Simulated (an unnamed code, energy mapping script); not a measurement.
# Spin model of CrSBr monolayer from collinear orders, part 2 of 2

How strongly do the moments of CrSBr monolayer couple under PBE+U (-1.75 eV)? The plan is to run several orders and fit a Heisenberg model.

PBE with U = -1.75 eV on Cr d, ortho-atomic projectors; plane waves, U on orthogonalised atomic orbitals unless named otherwise, collinear spin, no spin–orbit coupling.

So far. Step 5 (Run 4 (parallel; cell B, 6 atoms)): The run ends ferromagnetic. For each magnetic atom its energy differs from the parallel run of the first cell by 5.32 meV, an error that one common reference would have brought in. Step 6 (Run 5 (compensated +−; cell B, 6 atoms)): The run ends antiferromagnetic, 35.42 meV a magnetic atom above the parallel order of its cell (energies taken at zero occupation width, not the printed F).

In doubt: warnings of the run leave room for a lower electronic state (steps 8, 9), so energies may not be the lowest and differences between runs may mislead.

### 7. Run 6 (parallel; cell C, 12 atoms)

The parallel order again, as the reference for this cell.

File input.yaml:

```yaml
crystal:
  lattice:
    - [3.540456, 0.0, 0.0]
    - [0.0, 9.510944, 0.0]
    - [0.0, 0.0, 20.607928]
  atoms:
    - { symbol: Cr, position: [0.5, 0.0, 0.45061], spin: 3.0 }
    - { symbol: Cr, position: [0.5, 0.5, 0.45061], spin: 3.0 }
    - { symbol: S, position: [0.5, 0.25, 0.471284] }
    - { symbol: S, position: [0.5, 0.75, 0.471284] }
    - { symbol: S, position: [0.0, 0.0, 0.528716] }
    - { symbol: S, position: [0.0, 0.5, 0.528716] }
    - { symbol: Br, position: [0.0, 0.0, 0.363938] }
    - { symbol: Br, position: [0.0, 0.5, 0.363938] }
    - { symbol: Cr, position: [0.0, 0.25, 0.54939], spin: 3.0 }
    - { symbol: Cr, position: [0.0, 0.75, 0.54939], spin: 3.0 }
    - { symbol: Br, position: [0.5, 0.25, 0.636062] }
    - { symbol: Br, position: [0.5, 0.75, 0.636062] }
magnetization:
  spin_polarized: true
kpoints:
  mp_grid: { grid: [7, 3, 1] }
hamiltonian:
  xc: pbe
  hubbard:
    sites: [{ species: Cr, l: d, u_eff: -1.75 }]
    projectors: ortho-atomic
scf:
  occupations: { method: fermi_dirac, width: 0.05 }
  max_iter: 80
output:
  eigenvalues: true
```

Command:

```
$ dft run input.yaml --threads 4 --pin off --max-ram 8192MiB --backend cpu --events-out ev --progress --plain --runs-dir out
```

Numbers of over 12 decimals in the logs are rounded to 6 here.

The log of the run:

```text
[...]
Crystal: 12 atoms, lattice volume = 693.932 Å³
Basis set: ecut = 420 eV, 13485 PW (Γ)
Bands: 72, of which v1, the nominal top of the filled ones, is band 54 counted from 1 (53 counted from 0)
Symmetry: 16 space group operations
[...]
k-points: 8 of 21
[...]
Starting moments: Σ|m| = 12 μB on 4 of 12 sites
[...]
k-point 1 ↑: bands = [... 50 lower, -1.5840, -1.4679, -1.3865, -1.1865, -1.1184, -1.1002, -1.0996, -1.0865, ... 14 higher]
  k-point 2 ↑: bands = [... 50 lower, -1.4163, -1.2612, -1.2266, -1.2028, -1.0538, -1.0538, -0.9957, -0.9318, ... 14 higher]
  k-point 7 ↓: bands = [... 50 lower, -0.2051, -0.1617, 0.3423, 0.4608, 0.4630, 0.5166, 0.5218, 0.5898, ... 14 higher]
Occupation matrices written to <dir>
[key lines of the parts left out:]
SCF converged after 13 iterations
Magnetization: 11.9831 μB (59.9916 up, 48.0084 down)
Free energy (F): -28265.802576 eV
Fermi energy:    -0.638136 eV
```

Run time: 15 s. Hardware: 4 threads of Arm Neoverse V2, shared host; peak memory 1.9 GiB.

The run ends ferromagnetic. For each magnetic atom its energy differs from the parallel run of the first cell by 5.32 meV, an error that one common reference would have brought in.

### 8. Order 7: compensated +−+−, cell C of 12 atoms

This order reverses 0 of the 2 neighbours at 3.54 Å, 2 of the 4 neighbours at 3.60 Å and 2 of the 2 neighbours at 4.75 Å, counted for an average magnetic atom.

Edit input.yaml of step 7 so:

```diff
@@ -7,3 +7,3 @@
     - { symbol: Cr, position: [0.5, 0.0, 0.45061], spin: 3.0 }
-    - { symbol: Cr, position: [0.5, 0.5, 0.45061], spin: 3.0 }
+    - { symbol: Cr, position: [0.5, 0.5, 0.45061], spin: -3.0 }
     - { symbol: S, position: [0.5, 0.25, 0.471284] }
@@ -15,3 +15,3 @@
     - { symbol: Cr, position: [0.0, 0.25, 0.54939], spin: 3.0 }
-    - { symbol: Cr, position: [0.0, 0.75, 0.54939], spin: 3.0 }
+    - { symbol: Cr, position: [0.0, 0.75, 0.54939], spin: -3.0 }
     - { symbol: Br, position: [0.5, 0.25, 0.636062] }
```

The log of the run:

```text
[...]
Crystal: 12 atoms, lattice volume = 693.932 Å³
Basis set: ecut = 420 eV, 13485 PW (Γ)
Bands: 72, of which v1, the nominal top of the filled ones, is band 54 counted from 1 (53 counted from 0)
Symmetry: 4 space group operations
[...]
k-points: 8 of 21
[...]
Starting moments: Σ|m| = 12 μB on 4 of 12 sites
[...]
k-point 1 ↑: bands = [... 50 lower, -1.2335, -1.1058, -1.0093, -0.9283, -0.4226, -0.3281, -0.1258, -0.1006, ... 14 higher]
  k-point 2 ↑: bands = [... 50 lower, -1.2407, -1.0985, -0.9420, -0.8270, -0.2424, -0.1219, -0.1022, 0.1223, ... 14 higher]
  k-point 7 ↓: bands = [... 50 lower, -1.1254, -1.1225, -1.0304, -0.9915, -0.4649, -0.3934, 0.2556, 0.3070, ... 14 higher]
Occupation matrices written to <dir>
[key lines of the parts left out:]
SCF converged after 13 iterations
Magnetization: 0.0000 μB (54.0000 up, 54.0000 down)
Free energy (F): -28265.636701 eV
Fermi energy:    -0.654278 eV
```

The job ended after 9 s (4 threads; peak memory 1.9 GiB; 35 s of CPU time).

The run ends antiferromagnetic, 40.77 meV a magnetic atom above the parallel order of its cell (energies taken at zero occupation width, not the printed F).

### 9. Order 8: uncompensated +++−, cell C of 12 atoms

This order reverses 0 of the 2 neighbours at 3.54 Å, 2 of the 4 neighbours at 3.60 Å and 1 of the 2 neighbours at 4.75 Å, counted for an average magnetic atom.

Edit input.yaml of step 8 so:

```diff
@@ -7,3 +7,3 @@
     - { symbol: Cr, position: [0.5, 0.0, 0.45061], spin: 3.0 }
-    - { symbol: Cr, position: [0.5, 0.5, 0.45061], spin: -3.0 }
+    - { symbol: Cr, position: [0.5, 0.5, 0.45061], spin: 3.0 }
     - { symbol: S, position: [0.5, 0.25, 0.471284] }
```

The log of the run:

```text
[...]
Crystal: 12 atoms, lattice volume = 693.932 Å³
Basis set: ecut = 420 eV, 13485 PW (Γ)
Bands: 72, of which v1, the nominal top of the filled ones, is band 54 counted from 1 (53 counted from 0)
Symmetry: 4 space group operations
[...]
k-points: 8 of 21
[...]
Starting moments: Σ|m| = 12 μB on 4 of 12 sites
[...]
k-point 1 ↑: bands = [... 50 lower, -1.4715, -1.3150, -1.1249, -1.0820, -1.0540, -1.0424, -0.9503, -0.3835, ... 14 higher]
  k-point 2 ↑: bands = [... 50 lower, -1.3127, -1.1831, -1.1220, -0.9983, -0.9802, -0.9375, -0.7572, -0.5241, ... 14 higher]
  k-point 7 ↓: bands = [... 50 lower, -1.0512, -0.4941, -0.3959, -0.1625, 0.2469, 0.3933, 0.4560, 0.4873, ... 14 higher]
Occupation matrices written to <dir>
[key lines of the parts left out:]
SCF converged after 27 iterations
Magnetization: 5.9827 μB (56.9913 up, 51.0087 down)
Free energy (F): -28265.683768 eV
Fermi energy:    -0.662975 eV
```

It took 41 s on 4 threads; peak memory 1.7 GiB; 2.6 min of CPU time.

The run ends ferrimagnetic, 29.49 meV a magnetic atom above the parallel order of its cell (energies taken at zero occupation width, not the printed F).

### 10. The fit

Each energy difference is a sum of couplings weighted by the pairs that the order reverses. A few near shells are fitted to the differences by least squares. Energies are those extrapolated to zero occupation width, not the free energies F.

The orders that converged (zero: parallel moments in the same cell):

| order | atoms | energy (meV a magnetic atom) | moments (μB) | moments kept as typed | opposed neighbours at 3.54, 3.60, 4.75 Å |
| --- | --- | --- | --- | --- | --- |
| parallel in cell A | 12 | 0.00 | 2.59 | yes | 0, 0, 0 |
| compensated +−+− in cell A | 12 | 35.96 | 2.35 | yes | 2, 2, 2 |
| uncompensated +++− in cell A | 12 | 27.35 | 2.28 to 2.51 | yes | 1, 2, 1 |
| parallel in cell B | 6 | 0.00 | 2.59 | yes | 0, 0, 0 |
| compensated +− in cell B | 6 | 35.42 | 2.43 | yes | 0, 4, 0 |
| parallel in cell C | 12 | 0.00 | 2.59 | yes | 0, 0, 0 |
| compensated +−+− in cell C | 12 | 40.77 | 2.46 | yes | 0, 2, 2 |
| uncompensated +++− in cell C | 12 | 29.49 | 2.38 to 2.53 | yes | 0, 2, 1 |

Fitted to E = −Σ J e·e over ordered pairs of unit vectors (J > 0 favours parallel moments):

| pair | distance (Å) | neighbours | J (meV) |
| --- | --- | --- | --- |
| Cr–Cr | 3.54 | 2 | -1.18 |
| Cr–Cr | 3.60 | 4 | 4.45 |
| Cr–Cr | 4.75 | 2 | 5.77 |

The input holds a fault put in on purpose (a negative U); how much that matters here was not tested apart from the other changes.

The first set of runs (PBE+U (3.5 eV)) serves for comparison.

| quantity | this set | first set |
| --- | --- | --- |
| J at 3.54 Å, meV | -1.18 | 7.62 |
| J at 3.60 Å, meV | 4.45 | 7.59 |
| J at 4.75 Å, meV | 5.77 | 2.15 |

The coupling that led in the first set goes from 7.62 to -1.18 meV.

[Logs and program files are shortened in this print: banners, set-up blocks, solver, clock and traceback lines can be left out without a mark of their own.]

[Logs are printed without paths, hosts, clocks, repeated set-up lines and the standing remarks that a program may print on its own settings, such as how far it seeks lower states.]

[Hosts, paths, dates, database ids (printed as entryN), source tags and the programs' standing remarks are cut or masked in the printed files.]

[Where a cell is said to come from a database of computed structures, the database is the Materials Project.]
